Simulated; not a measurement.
# Collinear magnetic orders of CoO, part 2 of 2

Does CoO prefer parallel or opposed moments?

Plane-wave spin-polarised DFT; first run at PBEsol with U = 3.5 eV on Co d; each input names its own settings.

So far, largest site moment (μB): step 2 (order 1, typed as ferro +) 2.58; step 3 (run 2 (antiferro q=(1/2,1/2,1/2) +−)) 2.57; step 4 (order 3, typed as antiferro q=(0,0,1/2) +−) 2.58; step 5 (run 4 (antiferro q=(0,1/2,0) +−)) 2.51.

**6. Start 5: ferro +**

Level of this step: PBEsol with U = 3.5 eV on Co d; plane-wave spin-polarised DFT, collinear, PAW, self-consistent single point; PAW set soft_1.

An open shell under U can end in several orbital states, so this order is run again from the occupation matrices of the lowest run so far.

Input file input.yaml:

```yaml
crystal:
  lattice:
    - [-1.508, 1.508, 2.1072475377]
    - [1.508, -1.508, 2.1072475377]
    - [1.508, 1.508, -2.1072475377]
  atoms:
    - { symbol: Co, position: [0.0, 0.0, 0.0], spin: 3.0 }
    - { symbol: O, position: [0.5, 0.5, 0.0] }
magnetization:
  spin_polarized: true
kpoints:
  mp_grid: { grid: [12, 12, 12] }
hamiltonian:
  xc: pbesol
  hubbard:
    occupation_matrices:
      a0_more:
        matrix:
          - [0.9912, -0.0003, 0.0, -0.0004, 0.0]
          - [-0.0003, 0.9975, 0.0, -0.0007, 0.0]
          - [0.0, 0.0, 0.9964, 0.0, -0.0005]
          - [-0.0004, -0.0007, 0.0, 0.997, 0.0]
          - [0.0, 0.0, -0.0005, 0.0, 0.9917]
      a0_less:
        matrix:
          - [0.19, -0.0831, 0.0, -0.125, 0.0]
          - [-0.0831, 0.3352, 0.0, 0.4186, 0.0]
          - [0.0, 0.0, 0.9614, 0.0, -0.1516]
          - [-0.125, 0.4186, 0.0, 0.6828, 0.0]
          - [0.0, 0.0, -0.1516, 0.0, 0.1835]
    sites:
      - { site: 0, l: d, u_eff: 3.5, starting_ns: [{ spin: up, occupation_matrix: a0_more }, { spin: down, occupation_matrix: a0_less }] }
    projectors: ortho-atomic
  pseudopotentials: { kind: paw, paw: { folder: soft_1 }, xc_functional: pbe }
scf:
  occupations: { method: fermi_dirac, width: 0.05 }
  lower_state_search: "off"
checkpoint:
  write: ground.run
  compress: false
  write_wavefunctions: false
  write_every: 100000
```

The run is started by

```bash
$ dft run input.yaml --threads 4 --pin off --max-ram 8192MiB --backend cpu --events-out ev --progress --plain --runs-dir out
```

Numbers of over 12 decimals in the logs are rounded to 6 here.

What it wrote:

```text
[...]
Crystal: 2 atoms, lattice volume = 19.168 Å³
Basis set: ecut = 420 eV, 339 PW (Γ)
Bands: 17, of which v1, the nominal top of the filled ones, is band 12 counted from 1 (11 counted from 0)
Symmetry: 4 space group operations
k-points: 476 of 1728
[...]
Starting moments: Σ|m| = 3 μB on 1 of 2 sites
[...]
Free energy (F): -5651.387723 eV
[...]
Internal energy: -5651.387723 eV  (E = F + TS)
E sigma→0 (E₀):  -5651.387723 eV
Entropy (-TS):   -0.000000 eV (-0.000 meV/atom)
Fermi energy:    14.105102 eV
[...]
--- Specified on-site occupations, and those of the state reported ---
  electrons in the specified blocks: 7.3267 specified, 7.2944 found
[...]
Occupation matrices written to <dir>
[key lines of the parts left out:]
SCF converged after 12 iterations
Magnetization: 3.0000 μB (13.0000 up, 10.0000 down)
```

Elapsed: 4.7 s, on 4 threads of Arm Neoverse V2, shared host; peak memory 0.52 GiB.

The run ends ferromagnetic, with moments up to 2.58 μB.

It ends on the same state as the earlier run of this order.

**7. Run 6 (antiferro q=(0,0,1/2) +−)**

An open shell under U can end in several orbital states, so this order is run again from the occupation matrices of the lowest run so far.

input.yaml: that of step 6 with these lines changed.

```diff
@@ -4,6 +4,8 @@
     - [1.508, -1.508, 2.1072475377]
-    - [1.508, 1.508, -2.1072475377]
+    - [3.016, 3.016, -4.2144950754]
   atoms:
     - { symbol: Co, position: [0.0, 0.0, 0.0], spin: 3.0 }
+    - { symbol: Co, position: [0.0, 0.0, 0.5], spin: -3.0 }
     - { symbol: O, position: [0.5, 0.5, 0.0] }
+    - { symbol: O, position: [0.5, 0.5, 0.5] }
 magnetization:
@@ -11,3 +13,3 @@
 kpoints:
-  mp_grid: { grid: [12, 12, 12] }
+  mp_grid: { grid: [12, 12, 6] }
 hamiltonian:
@@ -32,2 +34,3 @@
       - { site: 0, l: d, u_eff: 3.5, starting_ns: [{ spin: up, occupation_matrix: a0_more }, { spin: down, occupation_matrix: a0_less }] }
+      - { site: 1, l: d, u_eff: 3.5, starting_ns: [{ spin: up, occupation_matrix: a0_less }, { spin: down, occupation_matrix: a0_more }] }
     projectors: ortho-atomic
```

What it wrote:

```text
[...]
Crystal: 4 atoms, lattice volume = 38.336 Å³
Basis set: ecut = 420 eV, 723 PW (Γ)
Bands: 32, of which v1, the nominal top of the filled ones, is band 23 counted from 1 (22 counted from 0)
Symmetry: 2 space group operations
k-points: 436 of 864
[...]
Starting moments: Σ|m| = 6 μB on 2 of 4 sites
[...]
Free energy (F): -11302.736179 eV
[...]
Internal energy: -11302.736179 eV  (E = F + TS)
E sigma→0 (E₀):  -11302.736179 eV
Entropy (-TS):   -0.000000 eV (-0.000 meV/atom)
Fermi energy:    14.301492 eV
[...]
--- Specified on-site occupations, and those of the state reported ---
  electrons in the specified blocks: 14.6534 specified, 14.5787 found
[...]
Occupation matrices written to <dir>
[key lines of the parts left out:]
SCF converged after 13 iterations
Magnetization: -0.0000 μB (23.0000 up, 23.0000 down)
```

It took 17 s on 4 threads; peak memory 1.1 GiB.

The run ends antiferromagnetic, with moments up to 2.58 μB, 9.82 meV an atom above the first run in free energy.

It ends on the same state as the earlier run of this order.

**8. Start 7: antiferro q=(1/2,1/2,1/2) +−**

The same order again, its shells started from the orbital state of the lowest run.

input.yaml: that of step 7 with these lines changed.

```diff
@@ -2,10 +2,10 @@
   lattice:
-    - [-1.508, 1.508, 2.1072475377]
-    - [1.508, -1.508, 2.1072475377]
-    - [3.016, 3.016, -4.2144950754]
+    - [-3.016, 3.016, 4.2144950754]
+    - [0.0, 0.0, 4.2144950754]
+    - [0.0, 3.016, 0.0]
   atoms:
     - { symbol: Co, position: [0.0, 0.0, 0.0], spin: 3.0 }
-    - { symbol: Co, position: [0.0, 0.0, 0.5], spin: -3.0 }
+    - { symbol: Co, position: [0.5, 0.0, 0.0], spin: -3.0 }
+    - { symbol: O, position: [0.0, 0.5, 0.0] }
     - { symbol: O, position: [0.5, 0.5, 0.0] }
-    - { symbol: O, position: [0.5, 0.5, 0.5] }
 magnetization:
@@ -13,3 +13,3 @@
 kpoints:
-  mp_grid: { grid: [12, 12, 6] }
+  mp_grid: { grid: [6, 12, 12] }
 hamiltonian:
```

What it wrote:

```text
[...]
Crystal: 4 atoms, lattice volume = 38.336 Å³
Basis set: ecut = 420 eV, 727 PW (Γ)
Bands: 32, of which v1, the nominal top of the filled ones, is band 23 counted from 1 (22 counted from 0)
Symmetry: 4 space group operations
k-points: 260 of 864
[...]
Starting moments: Σ|m| = 6 μB on 2 of 4 sites
[...]
Free energy (F): -11302.734953 eV
[...]
Internal energy: -11302.734953 eV  (E = F + TS)
E sigma→0 (E₀):  -11302.734953 eV
Entropy (-TS):   -0.000000 eV (-0.000 meV/atom)
Fermi energy:    14.313348 eV
[...]
--- Specified on-site occupations, and those of the state reported ---
  electrons in the specified blocks: 14.6534 specified, 14.5786 found
[...]
Occupation matrices written to <dir>
[key lines of the parts left out:]
SCF converged after 17 iterations
Magnetization: -0.0000 μB (23.0000 up, 23.0000 down)
```

Wall time 13 s (4 threads); peak memory 0.76 GiB.

The run ends antiferromagnetic, with moments up to 2.57 μB, 10.1 meV an atom above the first run in free energy.

It ends on the same state as the earlier run of this order.

**9. Ranking**

Lowest of the starts tried; no proof of the ground state. Ranking, by row:

```csv
typed order,final state,order kept,energy over the lowest (meV an atom),energy (meV a magnetic atom),largest moment (μB),net moment (μB a cell),atoms
"antiferro q=(0,1/2,0) +-",antiferromagnetic,yes,0,0,2.51,0,4
ferro +,ferromagnetic,yes,51.6,103.2,2.584,3,2
"antiferro q=(0,0,1/2) +-",antiferromagnetic,yes,61.42,122.8,2.576,0,4
"antiferro q=(1/2,1/2,1/2) +-",antiferromagnetic,yes,61.72,123.4,2.575,0,4
```

**10. Against a Heisenberg model**

Couplings from a run on the lowest state (constrained moments), the nearest shells, then any above a tenth of the largest J:

```csv
pair,distance (Å),mean J (meV),range within the shell (meV)
Co–Co,3.00,1.23,1.7
Co–Co,3.02,1.13,1.5
Co–Co,4.21,-7.71,0
Co–Co,4.27,-7.64,0
Co–Co,5.18,0.0136,0.021
Co–Co,5.21,0.0165,0.014
Co–Co,6.00,-0.116,0
Co–Co,6.03,-0.133,0
```

With E = −Σ J e·e over ordered pairs, summed pair by pair out to 9.51 Å, the orders cost (meV a magnetic atom):

```csv
typed order,self-consistent,from the couplings
"antiferro q=(0,1/2,0) +-",0.0,0.0
ferro +,103.2,87.7
"antiferro q=(0,0,1/2) +-",122.8,105.5
"antiferro q=(1/2,1/2,1/2) +-",123.4,106.3
```

**11. What came out**

```
lowest state found                : antiferromagnetic (typed antiferro q=(0,1/2,0) +−)
largest site moment in that state : 2.51 μB
net moment a cell in that state   : 0 μB
next state                        : ferromagnetic, 103 meV a magnetic atom higher
```

Of the runs that finished, the antiferromagnetic state from the start «antiferro q=(0,1/2,0) +−» lies lowest, with moments up to 2.51 μB, 103 meV a magnetic atom below the next, a ferromagnetic state. The moments on Co change by no more than 3 % between the orders, so they keep their size. The couplings rank the orders as the self-consistent runs do; the largest miss is 17.3 meV, on an order at 123 meV.

Caveats: Only 4 distinct end states were reached, which is no proof of the ground state: further patterns and wavevectors are not in the ranking. The cell is a database entry; whether it is the phase that this substance takes at low temperature was not checked, so the results belong to this structure alone. The program's own search for lower states was off in the run that this rests on.

[Logs and program files are shortened in this print: banners, set-up blocks, solver, clock and traceback lines can be left out without a mark of their own.]

[Logs are printed without paths, hosts, clocks, repeated set-up lines and the standing remarks that a program may print on its own settings, such as how far it seeks lower states.]

[Hosts, paths, dates, database ids (printed as entryN), source tags and the programs' standing remarks are cut or masked in the printed files.]

[Where a cell is said to come from a database of computed structures, the database is the Materials Project.]
